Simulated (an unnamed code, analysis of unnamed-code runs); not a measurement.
# Does V_In go to the (001) surface of InS?, part 2 of 2

How does the energy of V_In change with depth under the (001) face of InS? Model: a cell of 48 host atoms with 1 In taken out, a symmetric slab with vacuum.

unnamed code; plane-wave PAW DFT, PBEsol and LDA; a slab with vacuum, neutral defects.

So far. Step 2 (The clean slab): On a dense mesh the slab's energy differs by 14 meV an atom, so the sampling is kept; the layers are compared at one sampling, where most of this error should cancel, which was not tested. Step 3 (Does the supercell reconstruct?): Atoms end at most 1.92 Å from the small cell's positions: the larger cell lets the slab distort, and the defects are built on the new structure.

## 5. Energies and states

Level of this step: plane-wave PAW DFT, PBEsol, periodic cell with vacuum; single point of a neutral defect in a slab on the structure relaxed with PBEsol; PAW set soft_1 (unnamed code).

Single points on the relaxed structures give the energies, all at one sampling, and show where the defect's states lie.

Input file layer2_M1.point.pbesol/input.yaml:

```yaml
crystal:
  lattice:
    - [11.864796, 0.0, 0.0]
    - [0.0, 9.413942, 0.0]
    - [0.0, 0.0, 21.0]
  atoms:
    - { symbol: In, position: [0.18511566, 0.33100013, 0.58514085] }
    - { symbol: In, position: [0.12952422, 0.19120024, 0.4682577] }
[... 4 atom lines left out ...]
    - { symbol: S, position: [0.34116053, 0.51269341, 0.59049561] }
[... 7 atom lines left out ...]
    - { symbol: S, position: [0.3651326, 0.95076865, 0.54681599] }
    - { symbol: S, position: [0.341082, 0.46011324, 0.43323843] }
[... 3 atom lines left out ...]
    - { symbol: S, position: [0.54244183, 0.15499662, 0.68635436] }
[... 2 atom lines left out ...]
    - { symbol: S, position: [0.60475031, 0.12218308, 0.4342852] }
[... 2 atom lines left out ...]
    - { symbol: In, position: [0.56354315, 0.43282847, 0.66965249] }
[... 20 atom lines left out ...]
    - { symbol: S, position: [1.02657912, 0.43641931, 0.4309563] }
basis:
  ecutwfc: 420
  xc_grid: 2
hamiltonian:
  xc: pbesol
  pseudopotentials: { kind: paw, paw: { folder: soft_1 }, xc_functional: pbe }
kpoints:
  mp_grid: { grid: [1, 1, 1] }
magnetization:
  spin_polarized: true
  initial_magnetization: 1
  spin_locking: { lock_magnetization: hard }
scf:
  occupations: { method: fermi_dirac, width: 0.01 }
  max_iter: 80
output:
  forces: true
  eigenvalues: true
  eigenstates: { localisation: true }
  populations: true
checkpoint:
  write: "../layer2_M1.point.pbesol.run"
  compress: false
  write_wavefunctions: false
  write_every: 100000
```

The run is started by

```sh
$ dft run input.yaml --threads 32 --pin off --max-ram 84787MiB --backend cuda --events-out ev --progress --plain --runs-dir out --max-vram 78GiB
```

What it wrote:

```text
[...]
Crystal: 47 atoms, lattice volume = 2345.585 Å³
Basis set: ecut = 420 eV, 45839 PW (Γ), exchange–correlation on 160×128×288 points (8 copies of the dense FFT grid, shifted against one another)
Bands: 269, of which v1, the nominal top of the filled ones, is band 222 counted from 1 (221 counted from 0)
[...]
k-points: 1
[...]
SCF iter   2: F=—  HF=-148343.213380 eV  |F-HF|=—  |Δ(HF+E_count)|=    7.93e0  Δρ=7.81e-3 (↑7.75e-3 ↓7.81e-3)  dr2=9.50e0  dr2_m=1.52e-2  M=1.000 μB ∫|m|=1.032 μB  β_m=0.46  ethr=3.10e-3  ⟨swp⟩=3.0  H [...]
[...]
SCF iter   6: F=—  HF=-148340.878231 eV  |F-HF|=—  |Δ(HF+E_count)|=   1.68e-2  Δρ=2.27e-4 (↑1.71e-4 ↓2.27e-4)  dr2=1.38e-2  dr2_m=1.59e-4  M=1.000 μB ∫|m|=1.117 μB  β_m=0.54  ethr=4.07e-5  ⟨swp⟩=5.0   [...]
[...]
SCF iter  11: F=—  HF=-148340.879409 eV  |F-HF|=—  |Δ(HF+E_count)|=   1.49e-6  Δρ=2.51e-6 (↑2.35e-6 ↓2.51e-6)  dr2=9.26e-7  dr2_m=1.02e-8  M=1.000 μB ∫|m|=1.124 μB  β_m=0.68  ethr=9.87e-10  ⟨swp⟩=2.0  [...]
[...]
SCF 1 converged in 13 iterations: F = -148340.879409 eV  dr2 = 3.55e-8
[...]
SCF converged after 13 iterations
[...]
--- Löwdin populations: 47 sites ---
[...]
spilling = 0.003537 (of n_electrons = 443.000000)
[...]
```

Elapsed: 2 s, on 1 × NVIDIA GB200 with 32 threads of Arm Neoverse V2, shared host; peak memory 1.5 GiB.

From eigenstates.tsv, first k-point; energies on the run's zero. The participation number counts the atoms that a state is spread over, of 47; bands count from 0.

```csv
spin,band,energy (eV),occupation,participation,largest share on,share
down,215,0.165,1.00,27.7,In41,0.10
down,216,0.279,1.00,24.5,In26,0.08
down,217,0.363,1.00,14.5,S39,0.20
down,218,0.415,1.00,24.2,In32,0.08
down,219,0.600,1.00,19.1,S39,0.10
down,220,0.831,1.00,17.7,In27,0.14
down,221,1.324,0.00,8.9,In11,0.28
down,222,1.996,0.00,35.0,In26,0.05
down,223,2.037,0.00,28.0,In40,0.08
down,224,2.216,0.00,26.2,In43,0.10
down,225,2.294,0.00,17.1,In19,0.18
up,216,0.236,1.00,26.3,S7,0.08
up,217,0.346,1.00,14.1,S39,0.20
up,218,0.404,1.00,24.9,In32,0.09
up,219,0.581,1.00,18.4,In42,0.12
up,220,0.790,1.00,20.4,In27,0.12
up,221,1.051,1.00,11.5,In11,0.24
up,222,1.956,0.00,25.0,In40,0.11
up,223,2.019,0.00,29.3,In27,0.08
up,224,2.201,0.00,26.7,In43,0.09
up,225,2.284,0.00,18.0,In19,0.17
up,226,2.392,0.00,27.5,In34,0.10
```

Under PBEsol, periodic cell with vacuum at the zone centre alone, the highest filled state is spin up, spread over 12 of 47 atoms, and the lowest empty one, 0.27 eV above it, is spin down, spread over 9 of 47 atoms.

The largest moments in the atoms' spheres: In11 0.12, S13 0.08, S7 0.05, S28 0.04, In26 0.04, S22 0.03 μB.

Against the clean slab and In (body-centred tetragonal):

| layer | depth (Å) | total moment (μB) | formation energy (eV) | against the deepest layer (eV) |
| --- | --- | --- | --- | --- |
| 1 | 0.00 | 1 | 0.16 | 0.26 |
| 1 | 0.00 | 3 | 0.83 | 0.93 |
| 2 | 3.29 | 1 | -0.10 | 0.00 |
| 2 | 3.29 | 3 | 0.08 | 0.18 |

## 6. The same structures under LDA

LDA on the same structures tests whether the order of the layers belongs to the functional.

layer2_M1.point.lda/input.yaml, as its differences from layer2_M1.point.pbesol/input.yaml of step 5:

```diff
@@ -25,3 +25,3 @@
 hamiltonian:
-  xc: pbesol
+  xc: lda
   pseudopotentials: { kind: paw, paw: { folder: soft_1 }, xc_functional: pbe }
@@ -35,3 +35,3 @@
   occupations: { method: fermi_dirac, width: 0.01 }
-  max_iter: 80
+  max_iter: 100
 output:
@@ -42,3 +42,3 @@
 checkpoint:
-  write: "../layer2_M1.point.pbesol.run"
+  write: "../layer2_M1.point.lda.run"
   compress: false
```

What it wrote:

```text
[...]
Crystal: 47 atoms, lattice volume = 2345.585 Å³
Basis set: ecut = 420 eV, 45839 PW (Γ), exchange–correlation on 160×128×288 points (8 copies of the dense FFT grid, shifted against one another)
Bands: 269, of which v1, the nominal top of the filled ones, is band 222 counted from 1 (221 counted from 0)
[...]
k-points: 1
[...]
SCF iter   2: F=—  HF=-146402.897837 eV  |F-HF|=—  |Δ(HF+E_count)|=    8.33e0  Δρ=7.41e-3 (↑7.41e-3 ↓7.41e-3)  dr2=8.93e0  dr2_m=1.47e-2  M=1.000 μB ∫|m|=1.028 μB  β_m=0.45  ethr=3.10e-3  ⟨swp⟩=3.0  H [...]
[...]
SCF iter  11: F=—  HF=-146400.460211 eV  |F-HF|=—  |Δ(HF+E_count)|=   5.17e-8  Δρ=1.90e-6 (↑1.75e-6 ↓1.90e-6)  dr2=5.32e-7  dr2_m=4.72e-9  M=1.000 μB ∫|m|=1.079 μB  β_m=0.64  ethr=7.56e-10  ⟨swp⟩=2.0  [...]
SCF iter  12: F=—  HF=-146400.460211 eV  |F-HF|=—  |Δ(HF+E_count)|=   1.60e-8  Δρ=6.50e-7 (↑6.47e-7 ↓6.50e-7)  dr2=9.09e-8  dr2_m=7.46e-10  M=1.000 μB ∫|m|=1.079 μB  β_m=0.62  ethr=2.26e-11  ⟨swp⟩=19. [...]
[...]
SCF 1 converged in 13 iterations: F = -146400.460211 eV  dr2 = 1.80e-8
[...]
SCF converged after 13 iterations
[...]
--- Löwdin populations: 47 sites ---
[...]
spilling = 0.003474 (of n_electrons = 443.000000)
[...]
```

Elapsed: 2.6 s, on 1 × NVIDIA GB200 with 32 threads; peak memory 1.5 GiB; 11 s of CPU time.

Against the clean slab and In (body-centred tetragonal):

```csv
layer,depth (Å),total moment (μB),formation energy (eV),against the deepest layer (eV)
1,0.00,1,0.22,0.16
1,0.00,3,0.87,0.82
2,3.29,1,0.06,0.00
2,3.29,3,0.23,0.17
```

The highest layer obtained now stands +0.16 eV from the deepest, against +0.26 eV before.

## 7. Summary of results

```yaml
highest_less_deepest_of_the_layers_obtained_pbesol: 0.26 eV
layer_of_the_lowest_energy_pbesol_structures_unlike: 2
highest_less_deepest_of_the_layers_obtained_lda: 0.16 eV
layer_of_the_lowest_energy_lda_structures_unlike: 2
```

**Reading.** Under PBEsol V_In is 0.26 eV higher in layer 1 than in layer 2, 3.3 Å down. But host atoms moved by over 1.2 Å in layer 1 at 1 μB (1.7 Å), layer 1 at 3 μB (2.1 Å), layer 2 at 1 μB (1.7 Å) and layer 2 at 3 μB (2.0 Å): the surface or the defect's shell rebuilt itself there, so the layers are not compared like for like and these differences are no segregation energies. The functionals give the same layer as lowest. The clean slab's gap at this sampling is 0.57 eV. Limits: neutral states alone; one site a layer, which need not be the same crystallographic site in every layer, at most four layers; one defect on one side of the slab, 9.4 Å from its images and with no dipole correction; the deepest layer of so thin a slab is not yet bulk, and the thickness was not varied; the in-plane lattice is the database's, not relaxed here; no adsorbates, no temperature.

[Logs are printed without paths, hosts, clocks, repeated set-up lines and the standing remarks that a program may print on its own settings, such as how far it seeks lower states.]

[Hosts, paths, dates, database ids (printed as entryN), source tags and the programs' standing remarks are cut or masked in the printed files.]

[Maps of the electrostatic potential energy from the unnamed code leave out the sawtooth potential of an applied field or a dipole correction, so their vacuum need not be flat.]
